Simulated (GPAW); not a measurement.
The S K edge of atom 3 in TlS (R-3m), with 3 Tl at 2.75 Å and 3 Tl at 3.16 Å (distorted octahedral, site symmetry 3m), was computed in 2 ways: excited-electron core hole (neutral cell) and no core hole. Program and functional: GPAW, LDA, without spin-orbit coupling, Gaussian full width 0.9 eV up to 4 eV, rising linearly to 3.5 eV at 25 eV; cells of 4 and 12 atoms (the run without a hole in the smaller).

Each run is counted from its own lowest empty level or Fermi level and scaled to a mean of 1 over its first 20 eV.

| E (eV) | run 1 | run 2 |
| --- | --- | --- |
| -2.0 | 0.00 | 0.00 |
| -1.4 | 0.00 | 0.00 |
| -0.8 | 0.03 | 0.01 |
| -0.2 | 0.61 | 0.23 |
| 0.4 | 1.52 | 1.60 |
| 1.0 | 0.67 | 2.14 |
| 1.6 | 0.49 | 0.74 |
| 2.2 | 0.66 | 0.60 |
| 2.8 | 0.82 | 0.75 |
| 3.4 | 1.40 | 0.79 |
| 4.0 | 1.54 | 1.24 |
| 4.6 | 1.68 | 1.36 |
| 5.2 | 2.28 | 1.47 |
| 5.8 | 2.24 | 2.25 |
| 6.4 | 1.37 | 2.89 |
| 7.0 | 0.67 | 1.83 |
| 7.6 | 0.36 | 0.85 |
| 8.2 | 0.28 | 0.47 |
| 8.8 | 0.34 | 0.34 |
| 9.4 | 0.44 | 0.36 |
| 10.0 | 0.52 | 0.44 |
| 10.6 | 0.57 | 0.49 |
| 11.2 | 0.63 | 0.52 |
| 11.8 | 0.73 | 0.58 |
| 12.4 | 0.85 | 0.65 |
| 13.0 | 0.97 | 0.72 |
| 13.6 | 1.04 | 0.77 |
| 14.2 | 1.06 | 0.82 |
| 14.8 | 1.06 | 0.87 |
| 15.4 | 1.10 | 0.92 |
| 16.0 | 1.14 | 0.97 |
| 16.6 | 1.15 | 1.00 |
| 17.2 | 1.13 | 1.00 |
| 17.8 | 1.10 | 0.95 |
| 18.4 | 1.08 | 0.91 |
| 19.0 | 1.07 | 0.89 |
| 19.6 | 1.06 | 0.90 |
| 20.2 | 1.06 | 0.92 |
| 20.8 | 1.07 | 0.94 |
| 21.4 | 1.10 | 0.95 |
| 22.0 | 1.14 | 0.96 |
| 22.6 | 1.18 | 0.97 |
| 23.2 | 1.18 | 1.00 |
| 23.8 | 1.16 | 1.02 |
| 24.4 | 1.12 | 1.02 |
| 25.0 | 1.07 | 1.00 |
| 25.6 | 1.03 | 0.97 |
| 26.2 | 1.00 | 0.93 |
| 26.8 | 1.00 | 0.90 |
| 27.4 | 1.00 | 0.89 |
| 28.0 | 1.01 | 0.89 |
| 28.6 | 1.04 | 0.91 |
| 29.2 | 1.06 | 0.93 |
| 29.8 | 1.09 | 0.94 |
| 30.4 | 1.10 | 0.96 |
| 31.0 | 1.10 | 0.98 |
| 31.6 | 1.08 | 0.99 |

**Question.** Which run is which?

Run 1: excited-electron core hole (neutral cell) (area from −2 to 6 eV 8.2, main maxima 0.4 eV (1.52), 5.5 eV (2.41), 16.5 eV (1.15) and 23.1 eV (1.19)). Run 2: no core hole (area from −2 to 6 eV 7.7, main maxima 0.8 eV (2.32), 6.3 eV (2.91) and 16.8 eV (1.01)). With each curve scaled to its own mean, the area from −2 to 6 eV with the hole is 8.2 against 7.7, and the centre of weight from −1 to 20 eV moves by +0.7 eV (first and strongest maxima below 20 eV: 0.8 eV (2.32), 6.3 eV (2.91) and 16.8 eV (1.01) without the hole, 0.4 eV (1.52), 5.5 eV (2.41) and 16.5 eV (1.15) with it); the shape changes all the same, by 40 % r.m.s.

Measured cost of the runs behind these results (GPAW, LDA, TlS, cutoff 430 eV), all on 4 MPI ranks of Arm Neoverse V2, shared host:

| run | atoms | k-mesh | spectrum's k-mesh | empty bands | core hole | wall time |
| --- | --- | --- | --- | --- | --- | --- |
| SCF | 4 | 7×7×7 | – | – | – | 64 s |
| core-level spectrum | 4 | 10×10×10 | 6×6×6 | 63 | – | 4.5 min |
| core-level spectrum | 12 | 3×3×3 | 4×4×3 | 183 | XCH | 6.7 min |

[Hosts, paths, dates, database ids (printed as entryN), source tags and the programs' standing remarks are cut or masked in the printed files.]

[Lists of maxima count a maximum above −3 eV only where it reaches 4 % of the highest in the window and stands out from its surroundings by 2 % of it (1.5 % where it reaches 55 %); shoulders and weaker maxima are passed over, and of the rest the first, up to two pre-edge ones and the few strongest are named.]
